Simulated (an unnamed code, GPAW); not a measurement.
# Energy-loss spectra of SnS2 (model structure) at finite momentum

What would EELS show for SnS2 (model structure) at finite q? The structure is a model built here, which may or may not match a known phase. The cell is first relaxed with the unnamed code.

Main program and level: GPAW 26.7.0; DFT, PBE, plane-wave PAW (GPAW data sets), scalar-relativistic, RPA, finite momentum transfer.

### 1. Set-up

The cell holds 3 atoms: 1 Sn and 2 S. Its edges and angles: a = 3.668 Å, b = 3.668 Å, c = 29.711 Å, α = 90.0°, β = 90.0°, γ = 90.0°. All Ge replaced by Sn in a single layer of GeS2. Vacuum lies along c. The height across the vacuum is the one that the program set for its solve, not the one typed.

### 2. Relaxation

The structure was built or cut out here, so it is relaxed before any spectrum is computed.

This step: DFT, PBE, plane-wave PAW, default files, scalar-relativistic, relaxation (unnamed code).

Input file input.yaml:

```yaml
crystal:
  lattice:
    - [3.66805766, 0.0, 0.0]
    - [0.0, 3.66805766, 0.0]
    - [0.0, 0.0, 18.80997154]
  atoms:
    - { symbol: Sn, position: [0.0, 0.5, 0.5] }
    - { symbol: S, position: [0.0, 0.0, 0.57856416] }
    - { symbol: S, position: [0.5, 0.5, 0.42143584] }
  periodic: [true, true, false]
kpoints:
  mp_grid: { grid: [6, 6, 1] }
scf:
  occupations: { method: fermi_dirac, width: 0.05 }
hamiltonian:
  xc: pbe
output:
  forces: true
  stress: true
relax:
  f_tol: 0.02
  max_steps: 50
  cell: {}
```

On the command line:

```console
$ dft run input.yaml --threads 1 --pin off --max-ram 4096MiB --backend cpu --events-out ev --progress --plain --runs-dir out
```

Numbers of over 12 decimals in the logs are rounded to 6 here.

What it wrote:

```text
[...]
--- Relaxed structure (4 steps of the walk, 4 accepted, 1 SCFs on fresh bases) ---
  F+E_penalty+E_count = -7829.22530515 eV   max|allowed force component| = 3.790e-3 eV/Å   (the final SCF, on the basis selected at the relaxed cell)
  cell:  # Å, volume = 425.4664 Å³
    - [3.784189, 0, 0]
    - [0, 3.784189, 0.0]
    - [0, 0.0, 29.711158]
  atoms:
    - { symbol: Sn, position: [0, 0.5, 0.316547] }
    - { symbol: S, position: [0, 0, 0.368333] }
    - { symbol: S, position: [0.5, 0.5, 0.264762] }
[key lines of the parts left out:]
SCF converged after 6 iterations
Free energy (F): -7829.225305 eV
Fermi energy:    -5.374577 eV
P = ½ c Tr σ = 0.0361 N/m
```

Run time: 28 s. Hardware: 1 thread of Arm Neoverse V1, shared host; peak memory 0.47 GiB.

With the open boundary the program solves in a cell lengthened to 29.7 Å along the normal; volumes below are of that cell.

The steps of the relaxation:

| step | energy less that of the first step (eV) | largest force component (eV/Å) | volume (Å³) |
| --- | --- | --- | --- |
| 1 | 0.0000 | 1.2809 | 399.75 |
| 2 | -0.1517 | 0.2414 | 411.08 |
| 3 | -0.1694 | 0.0299 | 421.25 |
| 4 | -0.1707 | 0.0049 | 425.47 |
| 5* | -0.1719 | 0.0038 | 425.47 |

Relaxation steps marked * repeat the geometry before them on a plane-wave basis chosen anew for their cell, so energy and pressure can jump there.

The run keeps the 8 symmetry operations that it works with, so distortions that break them were not tested.

| cell as run | before | after | change |
| --- | --- | --- | --- |
| a (Å) | 3.668 | 3.784 | +3.2 % |
| b (Å) | 3.668 | 3.784 | +3.2 % |

The atoms that moved most (Å, along periodic axes as changes of fractional coordinates times the final cell, across vacuum about the mean position):

```csv
atom,dx,dy,dz,length
S2,0.000,0.000,0.061,0.061
S3,0.000,0.000,-0.061,0.061
```

Final coordinates:

```cif
data_structure
_symmetry_space_group_name_H-M 'P 1'
_symmetry_Int_Tables_number 1
_cell_length_a 3.7842
_cell_length_b 3.7842
_cell_length_c 29.7112
_cell_angle_alpha 90.000
_cell_angle_beta 90.000
_cell_angle_gamma 90.000
_cell_volume 425.47
loop_
_atom_site_label
_atom_site_type_symbol
_atom_site_fract_x
_atom_site_fract_y
_atom_site_fract_z
_atom_site_occupancy
Sn1 Sn 0.00000 0.50000 0.31655 1
S2 S 0.00000 0.00000 0.36833 1
S3 S 0.50000 0.50000 0.26476 1
```

The relaxation ends with a largest force component of 0.0038 eV/Å.

### 3. Ground state

First the ground state: is it a metal or has it a gap?

This step: DFT, PBE, plane-wave PAW (GPAW data sets), scalar-relativistic, ground state (GPAW 26.7.0).

The cell differs from the one that the last finished run ended in (c 29.711 → 18.810 Å).

Input file gs.py:

```python
from ase import Atoms
from ase.dft.bandgap import bandgap
from gpaw import GPAW, PW, FermiDirac

atoms = Atoms(['Sn', 'S', 'S'],
              cell=[[3.784189341600, 0.000000000000, 0.000000000000],
                    [0.000000000000, 3.784189341600, 0.000000000000],
                    [0.000000000000, 0.000000000000, 18.809971540000]],
              scaled_positions=[[0.000000000000, 0.500000000000, 0.500000000000],
                                [1.000000000000, 0.000000000000, 0.581797227200],
                                [0.500000000000, 0.500000000000, 0.418202772800]],
              pbc=[True, True, False])
atoms.calc = GPAW(mode=PW(500), xc='PBE', kpts={'size': (6, 6, 1), 'gamma': True},
                  occupations=FermiDirac(0.05), maxiter=150, txt='gs.txt')
print('energy (eV)', atoms.get_potential_energy())
print('Fermi level (eV)', atoms.calc.get_fermi_level())
print('valence electrons', atoms.calc.get_number_of_electrons())
print('gap (eV)', bandgap(atoms.calc, output=None)[0])
print('direct gap (eV)', bandgap(atoms.calc, direct=True, output=None)[0])
atoms.calc.write('gs.gpw')
```

On the command line:

```console
$ OMP_NUM_THREADS=1 python gs.py
```

What it wrote:

```text
__  _  _
 | _ |_)|_||  |
 |__||  | ||/\| - 26.7.0

Versions:
  Python: 3.12.14
  ASE:    3.29.0
  Numpy:  2.5.5
  Scipy:  1.18.1
  Libxc:  7.0.0

Input parameters:
  mode=PW(ecut=500.0),
  kpts=MonkhorstPack(size=(6, 6, 1), gamma=True),
  maxiter=150,
  occupations=Occupations(name='fermi-dirac', width=0.05, fixmagmom=False),
  xc=XC(name='PBE')

Diagonalizing LCAO Hamiltonian
Converting LCAO to pw mode
   .--------.
[...]
|         15 |         2.686 |     0.000 |
|         16 |         2.686 |     0.000 |

Gap: 1.429 eV
Transition (v -> c):
  (s=0, k=3, n=12, [0.00, 0.50, 0.00]) -> (s=0, k=0, n=13, [0.00, 0.00, 0.00])
Direct/indirect transitions are different
Direct gap: 1.700 eV
Transition at: (s=0, k=0, n=12, [0.00, 0.00, 0.00])
vacuum-level: 2.820  # V

--- standard output ---
energy (eV) -13.148189
Fermi level (eV) -2.555127
valence electrons 26.0
gap (eV) 1.429117
direct gap (eV) 1.699735
[key lines of the parts left out:]
Converged in 10 steps
Free energy:     -13.148189
dipole moment: (-24.787907, -12.157251, 0.000014)  # |e|*Ang
```

Read-outs, printed or worked out from the files:

| Property | Result |
| --- | --- |
| energy | -13.15 eV |
| Fermi energy | -2.555 eV |
| gap on the k-mesh | 1.429 eV |
| direct gap on the mesh | 1.700 eV |
| electrons | 26 |

There is a gap, 1.43 eV on this mesh (points off the mesh can give less).

### 4. Bands for the response

The response needs many more empty bands than the density does.

This step: DFT, PBE, plane-wave PAW (GPAW data sets), scalar-relativistic, bands at fixed density (GPAW 26.7.0).

Input file nscf.py:

```python
from ase.dft.bandgap import bandgap
from gpaw import GPAW, FermiDirac

calc = GPAW('gs.gpw').fixed_density(kpts={'size': (15, 15, 1), 'gamma': True}, nbands=61, convergence={'bands': 55},
                                    occupations=FermiDirac(0.001), txt='nscf.txt')
print('gap (eV)', bandgap(calc, output=None)[0])
print('direct gap (eV)', bandgap(calc, direct=True, output=None)[0])
print('top band over the Fermi level (eV)', min(calc.get_eigenvalues(kpt=k)[54] for k in range(len(calc.get_ibz_k_points()))) - calc.get_fermi_level())
calc.write('full.gpw', mode='all')
```

On the command line:

```console
$ OMP_NUM_THREADS=1 python nscf.py
```

What it wrote:

```text
Diagonalizing LCAO Hamiltonian
Converting LCAO to pw mode
convergence criteria:
- Maximum integral of absolute [eigenst]ate change: 4e-08 eV^2 / valence electron
maximum number of iterations: 150

SCF iterations
|iter     |      energy | eigst |  dens |
|iter:   1||             | +3.64 |       |
|iter:   2||             | +2.21 |       |
|iter:   3||             | +1.28 |       |
[...]
|iter:  14||             | -6.98 |       |
|iter:  15||             | -7.39 |       |
|iter:  16||             | -7.68c|       |
SCF steps: 16
  __  _  _
 | _ |_)|_||  |
 |__||  | ||/\| - 26.7.0

Versions:
  Python: 3.12.14
  ASE:    3.29.0
  Numpy:  2.5.5
  Scipy:  1.18.1
  Libxc:  7.0.0

Input parameters:
  mode=PW(ecut=500.0),
  convergence={'bands': 55},
  gpts=array([20, 20, 98]),
  kpts=MonkhorstPack(size=(15, 15, 1), gamma=True),
  maxiter=150,
  nbands=61,
  occupations=Occupations(name='fermi-dirac', width=0.001, fixmagmom=False),
  parallel={},
  xc=XC(name='PBE')

--- standard output ---
gap (eV) 1.432506
direct gap (eV) 1.699735
top band over the Fermi level (eV) 17.417749
```

Read-outs, printed or worked out from the files:

| Property | Result |
| --- | --- |
| gap on the k-mesh | 1.433 eV |

### 5. Loss at finite momentum

At finite momentum transfer the loss function −Im 1/ε shows plasmons and single-particle transitions.

This step: DFT, PBE, plane-wave PAW (GPAW data sets), scalar-relativistic, RPA, finite momentum transfer (GPAW 26.7.0).

Input file eels.py:

```python
import numpy as np
from gpaw.response.df import DielectricFunction

df = DielectricFunction('full.gpw', frequencies={'type': 'nonlinear', 'domega0': 0.03, 'omega2': 8},
                        ecut=60,
                        eta=0.1,
                        nbands=55,
                        truncation='2D',
                        txt='df.txt')
for i, q_c in enumerate([[0.1333333333, 0.0000000000, 0.0000000000], [0.2666666667, 0.0000000000, 0.0000000000], [0.5333333333, 0.0000000000, 0.0000000000]]):
    df.get_eels_spectrum(xc='RPA', q_c=np.array(q_c), filename=f'eels_{i}.csv')
```

On the command line:

```console
$ OMP_NUM_THREADS=1 python eels.py
```

What it wrote:

```text
Using integrator: PointIntegrator
NonLinearFrequencyDescriptor(from 0.000 to 41.402 eV, 440 points)
Nonperiodic BCs:  [False False  True]
Using integrator: PointIntegrator
NonLinearFrequencyDescriptor(from 0.000 to 41.402 eV, 440 points)
Nonperiodic BCs:  [False False  True]

Calculating chi0 body with:
    Ground state adapter containing:
    Number of spins: 1
    Number of kpoints: 225
    Number of irreducible kpoints: 64
    Number of completely occupied states: 13
    Number of partially occupied states: 13

    Linear response parametrization:
    q_c: [0.1333333333, 0.0, 0.0]
    Number of frequency points: 440
    Planewave cutoff: 60.0
    Number of bands: 55
    Number of planewaves: 297
    Broadening (eta): 0.1

Integrating chi0 body.

Symmetries of q_c:
    Direct symmetries (Uq -> q): 2
    Indirect symmetries (TUq -> q): 2
In total 4 allowed symmetries.

120 groups of equivalent kpoints. 46.666667% reduction.

Integral kind: spectral function
```

Read-outs, printed or worked out from the files:

| Property | Result |
| --- | --- |
| centre of weight of the strongest loss peak in the window | 11.67 eV |

The loss function −Im 1/ε(q,E) has structure finer than the step of the table below, so its rows give means over 0.5 eV, whole bins alone (the curve runs from 0 to 17.4 eV). Peaks (eV: height): q = 0.22 Å⁻¹ 9.89: 0.689, 12.50: 0.814; q = 0.44 Å⁻¹ 6.76: 0.260, 8.70: 0.318, 14.04: 0.523; q = 0.89 Å⁻¹ 6.99: 0.184, 8.77: 0.165, 14.49: 0.219.

The momentum lies along (1.00, 0.00, 0.00); shown as far as the bands summed reach, 17 eV; for a sheet the height is as the program scales it. The loss function −Im 1/ε(q,E) by energy loss; means over each step:

```csv
energy loss (eV),q = 0.22 Å⁻¹,q = 0.44 Å⁻¹,q = 0.89 Å⁻¹
0.5,8.2e-4,3.8e-4,2.1e-4
1.0,0.00190,8.2e-4,4.5e-4
1.5,0.00459,0.00148,8.1e-4
2.0,0.0302,0.00383,0.00158
2.5,0.0407,0.0138,0.00346
3.0,0.0291,0.0253,0.0101
3.5,0.0363,0.0291,0.0169
4.0,0.0478,0.0284,0.0179
4.5,0.105,0.0304,0.0227
5.0,0.166,0.0538,0.0432
5.5,0.220,0.100,0.0696
6.0,0.325,0.150,0.0947
6.5,0.353,0.213,0.125
7.0,0.363,0.250,0.167
7.5,0.343,0.213,0.131
8.0,0.385,0.184,0.120
8.5,0.488,0.266,0.156
9.0,0.511,0.279,0.148
9.5,0.559,0.260,0.135
10.0,0.662,0.270,0.139
10.5,0.627,0.321,0.144
11.0,0.582,0.349,0.169
11.5,0.602,0.338,0.154
12.0,0.684,0.364,0.157
12.5,0.775,0.396,0.169
13.0,0.723,0.444,0.186
13.5,0.625,0.457,0.180
14.0,0.566,0.501,0.198
14.5,0.452,0.502,0.209
15.0,0.380,0.444,0.194
15.5,0.396,0.408,0.177
16.0,0.358,0.383,0.183
16.5,0.323,0.353,0.215
17.0,0.331,0.381,0.239
```

### 6. Summary of results

```
centre of weight of the strongest loss peak in the window (loss at finite momentum, q = 0.22 per Å) : 11.7 eV
```

**Reading.** At q = 0.22 Å⁻¹ the loss function has distinct maxima near 7.8 eV, 8.7 eV, 9.9 eV and 12.5 eV. Heights and fine structure depend on the k-mesh and the broadening typed. The window ends at 17 eV, and stronger loss can lie above it. Excitons are missing, and the PBE gap sets the onset of loss too low as a rule. Besides steps told in other documents, this task had 1 run with a known fault of program or setting; those not told in a step above aren't shown.

[Machine, clock and banner lines and Python warnings are left out of the logs.]

[Logs are printed without paths, hosts, clocks, repeated set-up lines and the standing remarks that a program may print on its own settings, such as how far it seeks lower states.]

[Hosts, paths, dates, database ids (printed as entryN), source tags and the programs' standing remarks are cut or masked in the printed files.]
